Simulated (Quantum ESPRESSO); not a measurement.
# Phonon transport in ZnS (F-43m) with pw.x and phono3py

Wanted: κ(T) of ZnS with its sensitivity to mesh, solver and scattering.

Measurements to reproduce:
- thermal conductivity 27 W/m/K near room temperature (given in “Combining the AFLOW GIBBS and Elastic Libraries to efficiently and robustly screen thermo-mechanical properties of solids”, 2017, arXiv:1611.05714)

Main program and level: Quantum ESPRESSO 7.5; DFT LDA, scalar-relativistic, plane waves, GBRV ultrasoft pseudopotentials.

The database entry behind the starting cell differs from later determinations by our own check (about 0.1 % short), so it need not match the best structure at ambient conditions.

## (1) Set-up

The structure is cubic, space group F-43m (No. 216). Conventional cell: a = 5.404 Å, b = 5.404 Å, c = 5.404 Å, α = 90.00°, β = 90.00°, γ = 90.00°. Nearest to Zn lie 4 S at 2.34 Å. S has 4 Zn at 2.34 Å nearest. Farther neighbours and most contacts between anions are not listed.

## (2) A first coarse run

Before spending time, one coarse run tells the gap and the pressure of the starting cell.

The input, probe.in:

```
&control
   calculation = 'scf'
   prefix = 'x'
   outdir = './tmp'
   pseudo_dir = './pseudo'
   tprnfor = .true.
   tstress = .true.
   verbosity = 'high'
/
&system
   ibrav = 0
   nat = 2
   ntyp = 2
   ecutwfc = 45.0
   ecutrho = 270.0
   occupations = 'smearing'
   smearing = 'gaussian'
   degauss = 0.01
/
&electrons
   conv_thr = 1.0d-07
   mixing_beta = 0.7
   electron_maxstep = 100
/
ATOMIC_SPECIES
 Zn     65.3800  Zn.upf
 S      32.0600  S.upf
CELL_PARAMETERS angstrom
     0.000000000    2.702000000    2.702000000
     2.702000000    0.000000000    2.702000000
     2.702000000    2.702000000    0.000000000
ATOMIC_POSITIONS crystal
 Zn     0.250000000   0.250000000   0.250000000
 S      0.000000000   0.000000000   0.000000000
K_POINTS automatic
 6 6 6 0 0 0
```

On the command line:

```sh
> OMP_NUM_THREADS=1 mpirun -n 8 pw.x -nk 8 -in probe.in > probe.out
```

The program printed:

```text
Program PWSCF v.7.5

     This program is part of the open-source Quantum ESPRESSO suite
     for quantum simulation of materials; please cite
         "P. Giannozzi et al., J. Phys.:Condens. Matter 21 395502 (2009);
         "P. Giannozzi et al., J. Phys.:Condens. Matter 29 465901 (2017);
         "P. Giannozzi et al., J. Chem. Phys. 152 154105 (2020);
     in publications or presentations arising from this work. More details at

     Message from routine setup:
     using ibrav=0 with symmetry is DISCOURAGED, use correct ibrav instead

     G-vector sticks info
     --------------------
     sticks:   dense  smooth     PW     G-vecs:    dense   smooth      PW
     Sum         955     649    199                19891    10969    1893

     Using Slab Decomposition

     bravais-lattice index     =            0
     lattice parameter (alat)  =       7.2210  a.u.
     unit-cell volume          =     266.2457 (a.u.)^3
     number of atoms/cell      =            2
     number of atomic types    =            2
     number of electrons       =        26.00
     number of Kohn-Sham states=           17
     kinetic-energy cutoff     =      45.0000  Ry
     charge density cutoff     =     270.0000  Ry
     scf convergence threshold =      1.0E-07
     mixing beta               =       0.7000
     number of iterations used =            8  plain     mixing
     Exchange-correlation=  SLA  PZ   NOGX NOGC
                           (   1   1   0   0   0   0   0)

     celldm(1)=   7.221031  celldm(2)=   0.000000  celldm(3)=   0.000000
     celldm(4)=   0.000000  celldm(5)=   0.000000  celldm(6)=   0.000000

     crystal axes: (cart. coord. in units of alat)
               a(1) = (   0.000000   0.707107   0.707107 )
               a(2) = (   0.707107   0.000000   0.707107 )
               a(3) = (   0.707107   0.707107   0.000000 )

     reciprocal axes: (cart. coord. in units 2 pi/alat)
               b(1) = ( -0.707107  0.707107  0.707107 )
               b(2) = (  0.707107 -0.707107  0.707107 )
               b(3) = (  0.707107  0.707107 -0.707107 )

     PseudoPot. # 1 for Zn read from file:
     ./pseudo/Zn.upf
     Pseudo is Ultrasoft, Zval = 20.0
     Using radial grid of  943 points,  6 beta functions with:
                l(1) =   0
                l(2) =   0
                l(3) =   1
                l(4) =   1
                l(5) =   2
                l(6) =   2
     Q(r) pseudized with  8 coefficients,  rinner =    1.100   1.100   1.100
                                                       1.100   1.100

     PseudoPot. # 2 for S  read from file:
     ./pseudo/S.upf
     Pseudo is Ultrasoft + core correction, Zval =  6.0
     Using radial grid of  907 points,  6 beta functions with:
                l(1) =   0
                l(2) =   0
                l(3) =   1
                l(4) =   1
                l(5) =   2
                l(6) =   2
     Q(r) pseudized with  8 coefficients,  rinner =    1.300   1.300   1.300
                                                       1.300   1.300

     atomic species   valence    mass     pseudopotential
     Zn               20.00    65.38000     Zn( 1.00)
     S                 6.00    32.06000     S ( 1.00)

     24 Sym. Ops. (no inversion) found

                                    s                        frac. trans.

      isym =  1     identity

 cryst.   s( 1) = (     1          0          0      )
                  (     0          1          0      )
                  (     0          0          1      )

 cart.    s( 1) = (  1.0000000 -0.0000000  0.0000000 )
                  ( -0.0000000  1.0000000  0.0000000 )
                  ( -0.0000000  0.0000000  1.0000000 )

      isym =  2     180 deg rotation - cart. axis [0,0,1]

 cryst.   s( 2) = (     0          1         -1      )
                  (     1          0         -1      )
                  (     0          0         -1      )

 cart.    s( 2) = ( -1.0000000  0.0000000  0.0000000 )
                  (  0.0000000 -1.0000000  0.0000000 )
                  (  0.0000000 -0.0000000  1.0000000 )

      isym =  3     180 deg rotation - cart. axis [0,1,0]

 cryst.   s( 3) = (     0         -1          1      )
                  (     0         -1          0      )
                  (     1         -1          0      )

 cart.    s( 3) = ( -1.0000000 -0.0000000 -0.0000000 )
                  (  0.0000000  1.0000000 -0.0000000 )
                  (  0.0000000  0.0000000 -1.0000000 )

      isym =  4     180 deg rotation - cart. axis [1,0,0]

 cryst.   s( 4) = (    -1          0          0      )
                  (    -1          0          1      )
                  (    -1          1          0      )

 cart.    s( 4) = (  1.0000000  0.0000000 -0.0000000 )
                  ( -0.0000000 -1.0000000 -0.0000000 )
                  ( -0.0000000 -0.0000000 -1.0000000 )

      isym =  5     120 deg rotation - cart. axis [-1,-1,-1]

 cryst.   s( 5) = (     0          0          1      )
[...]
cart.    s( 5) = (  0.0000000  1.0000000 -0.0000000 )
[...]
isym =  6     120 deg rotation - cart. axis [-1,1,1]

 cryst.   s( 6) = (     1         -1          0      )
[...]
cart.    s( 6) = ( -0.0000000 -1.0000000 -0.0000000 )
[...]
isym =  7     120 deg rotation - cart. axis [1,1,-1]

 cryst.   s( 7) = (    -1          1          0      )
[...]
cart.    s( 7) = ( -0.0000000  1.0000000  0.0000000 )
[...]
isym =  8     120 deg rotation - cart. axis [1,-1,1]

 cryst.   s( 8) = (     0          0         -1      )
[...]
cart.    s( 8) = (  0.0000000 -1.0000000  0.0000000 )
[...]
isym =  9     120 deg rotation - cart. axis [1,1,1]

 cryst.   s( 9) = (     0          1          0      )
[...]
cart.    s( 9) = ( -0.0000000  0.0000000  1.0000000 )
[...]
isym = 10     120 deg rotation - cart. axis [-1,1,-1]

 cryst.   s(10) = (    -1          0          1      )
[...]
cart.    s(10) = (  0.0000000 -0.0000000  1.0000000 )
[...]
isym = 11     120 deg rotation - cart. axis [1,-1,-1]

 cryst.   s(11) = (     1          0         -1      )
[...]
cart.    s(11) = (  0.0000000  0.0000000 -1.0000000 )
[...]
isym = 12     120 deg rotation - cart. axis [-1,-1,1]

 cryst.   s(12) = (     0         -1          0      )
[...]
cart.    s(12) = ( -0.0000000 -0.0000000 -1.0000000 )
[...]
1.0000   1.0000   1.0000   1.0000   1.0000   0.0000   0.0000   0.0000
     0.0000

          k = 0.2357 0.2357-0.2357 (  1362 PWs)   bands (ev):

  -117.6666 -72.2993 -72.2992 -72.2992  -5.9755   0.0895   0.0895   0.1609
     0.4941   0.4941   2.4919   5.7908   5.7908   9.6841  13.3444  13.3445
    14.0756

     occupation numbers
     1.0000   1.0000   1.0000   1.0000   1.0000   1.0000   1.0000   1.0000
     1.0000   1.0000   1.0000   1.0000   1.0000   0.0000   0.0000   0.0000
     0.0000

          k =-0.3536-0.3536 0.3536 (  1380 PWs)   bands (ev):

  -117.6666 -72.2995 -72.2993 -72.2993  -5.7006   0.1097   0.1097   0.5124
     0.5124   0.6872   1.0872   5.5965   5.5965   9.5556  13.2295  13.2295
    15.0867

     occupation numbers
     1.0000   1.0000   1.0000   1.0000   1.0000   1.0000   1.0000   1.0000
     1.0000   1.0000   1.0000   1.0000   1.0000   0.0000   0.0000   0.0000
     0.0000

          k = 0.2357 0.0000-0.0000 (  1371 PWs)   bands (ev):

[...]
13.7544

     occupation numbers
[...]
0.0000

          k = 0.3536 0.1179-0.1179 (  1353 PWs)   bands (ev):

[...]
14.3928

     occupation numbers
[...]
0.0000

          k =-0.2357-0.4714 0.4714 (  1356 PWs)   bands (ev):

[...]
14.6625

     occupation numbers
[...]
0.0000

          k =-0.1179-0.3536 0.3536 (  1355 PWs)   bands (ev):

[...]
14.2782

     occupation numbers
[...]
0.0000

          k = 0.0000-0.2357 0.2357 (  1354 PWs)   bands (ev):

[...]
occupation numbers
[...]
k = 0.4714 0.0000-0.0000 (  1347 PWs)   bands (ev):

[...]
occupation numbers
[...]
k =-0.1179-0.5893 0.5893 (  1358 PWs)   bands (ev):

[...]
occupation numbers
[...]
k =-0.0000-0.4714 0.4714 (  1360 PWs)   bands (ev):

[...]
occupation numbers
[...]
k =-0.7071 0.0000 0.0000 (  1362 PWs)   bands (ev):

[...]
18.2101

     occupation numbers
[...]
0.0000

          k =-0.2357-0.4714 0.7071 (  1348 PWs)   bands (ev):

[...]
15.9073

     occupation numbers
[...]
0.0000

          k =-0.1179-0.3536 0.5893 (  1358 PWs)   bands (ev):

  -117.6666 -72.2994 -72.2993 -72.2992  -5.4602   0.1287   0.2126   0.4291
     0.4740   0.8026   1.6968   3.6023   4.5589  11.6458  12.2090  13.8981
    15.7305

     occupation numbers
     1.0000   1.0000   1.0000   1.0000   1.0000   1.0000   1.0000   1.0000
     1.0000   1.0000   1.0000   1.0000   1.0000   0.0000   0.0000   0.0000
     0.0000

          k =-0.7071 0.2357 0.0000 (  1368 PWs)   bands (ev):

  -117.6666 -72.2994 -72.2993 -72.2993  -5.3746   0.0890   0.2820   0.3708
     0.5056   0.8434   1.7958   3.7988   3.8238  11.1242  11.6524  15.2714
    15.2792

     occupation numbers
     1.0000   1.0000   1.0000   1.0000   1.0000   1.0000   1.0000   1.0000
     1.0000   1.0000   1.0000   1.0000   1.0000   0.0000   0.0000   0.0000
     0.0000

     the Fermi energy is     7.6599 ev

!    total energy              =    -485.44864773 Ry
     estimated scf accuracy    <       0.00000007 Ry
     smearing contrib. (-TS)   =      -0.00000000 Ry
     internal energy E=F+TS    =    -485.44864773 Ry

     The total energy is F=E-TS. E is the sum of the following terms:
     one-electron contribution =    -454.68388070 Ry
     hartree contribution      =     233.80050458 Ry
     xc contribution           =     -49.96995881 Ry
     ewald contribution        =    -214.59531280 Ry

     convergence has been achieved in   6 iterations

     Forces acting on atoms (cartesian axes, Ry/au):

     atom    1 type  1   force =    -0.00000000   -0.00000000   -0.00000000
     atom    2 type  2   force =     0.00000000    0.00000000    0.00000000
     The non-local contrib.  to forces
     atom    1 type  1   force =     0.00000000    0.00000000    0.00000000
     atom    2 type  2   force =     0.00000000    0.00000000    0.00000000
     The ionic contribution  to forces
     atom    1 type  1   force =     0.00000000   -0.00000000    0.00000000
     atom    2 type  2   force =     0.00000000    0.00000000    0.00000000
     The local contribution  to forces
     atom    1 type  1   force =    -0.00000000   -0.00000000   -0.00000000
     atom    2 type  2   force =    -0.00000000   -0.00000000   -0.00000000
     The core correction contribution to forces
     atom    1 type  1   force =     0.00000000    0.00000000    0.00000000
     atom    2 type  2   force =     0.00000000   -0.00000000   -0.00000000
     The Hubbard contrib.    to forces
     atom    1 type  1   force =     0.00000000    0.00000000    0.00000000
     atom    2 type  2   force =     0.00000000    0.00000000    0.00000000
     The SCF correction term to forces
     atom    1 type  1   force =    -0.00000000   -0.00000000    0.00000000
     atom    2 type  2   force =    -0.00000000    0.00000000    0.00000000

     Total force =     0.000000     Total SCF correction =     0.000000

     Computing stress (Cartesian axis) and pressure

          total   stress  (Ry/bohr**3)                   (kbar)     P=      -51.72
  -0.00035156  -0.00000000  -0.00000000          -51.72       -0.00       -0.00
   0.00000000  -0.00035156   0.00000000            0.00      -51.72        0.00
  -0.00000000   0.00000000  -0.00035156           -0.00        0.00      -51.72

     kinetic stress (kbar)  17710.58      0.00      0.00
                                0.00  17710.58     -0.00
                                0.00     -0.00  17710.58

     local   stress (kbar) -13787.90      0.00      0.00
                                0.00 -13787.90      0.00
                                0.00      0.00 -13787.90

     nonloc. stress (kbar)    765.21     -0.00     -0.00
                               -0.00    765.21     -0.00
                               -0.00     -0.00    765.21

     hartree stress (kbar)  43059.52     -0.00     -0.00
                               -0.00  43059.52      0.00
                               -0.00      0.00  43059.52

     exc-cor stress (kbar)  -6064.74      0.00      0.00
                                0.00  -6064.74      0.00
                                0.00      0.00  -6064.74

     corecor stress (kbar)  -2211.93     -0.00      0.00
                               -0.00  -2211.93      0.00
                                0.00      0.00  -2211.93

     ewald   stress (kbar) -39522.46     -0.00      0.00
                               -0.00 -39522.46      0.00
                                0.00      0.00 -39522.46

     hubbard stress (kbar)      0.00      0.00      0.00
                                0.00      0.00      0.00
                                0.00      0.00      0.00

     DFT-D   stress (kbar)      0.00      0.00      0.00
[...]
XDM     stress (kbar)      0.00      0.00      0.00
[...]
dft-nl  stress (kbar)      0.00      0.00      0.00
                                0.00      0.00      0.00
                                0.00      0.00      0.00

     TS-vdW  stress (kbar)      0.00      0.00      0.00
                                0.00      0.00      0.00
                                0.00      0.00      0.00

     MDB     stress (kbar)      0.00      0.00      0.00
                                0.00      0.00      0.00
                                0.00      0.00      0.00

     3D-RISM stress (kbar)      0.00      0.00      0.00
                                0.00      0.00      0.00
                                0.00      0.00      0.00

     Writing all to output data dir ./tmp/x.save/ :
     XML data file, charge density, pseudopotentials, collected wavefunctions

   JOB DONE.
```

Elapsed: 1.7 s, on 8 MPI ranks of Arm Neoverse V2, shared host.

Numbers from this step:

* volume per atom: 19.73 Å³
* pressure: -5.172 GPa
* gap on the k-mesh: 1.849 eV

The start is under -5.2 GPa at this level and looks like an insulator or semiconductor on this mesh.

[end of part 1 of 5]

[Logs are printed without paths, hosts, clocks, repeated set-up lines and the standing remarks that a program may print on its own settings, such as how far it seeks lower states.]

[Hosts, paths, dates, database ids (printed as entryN), source tags and the programs' standing remarks are cut or masked in the printed files.]

[A step with changed settings may run another functional than the one named; its input shows which.]

[Of the runs on displaced cells, only some may be shown.]
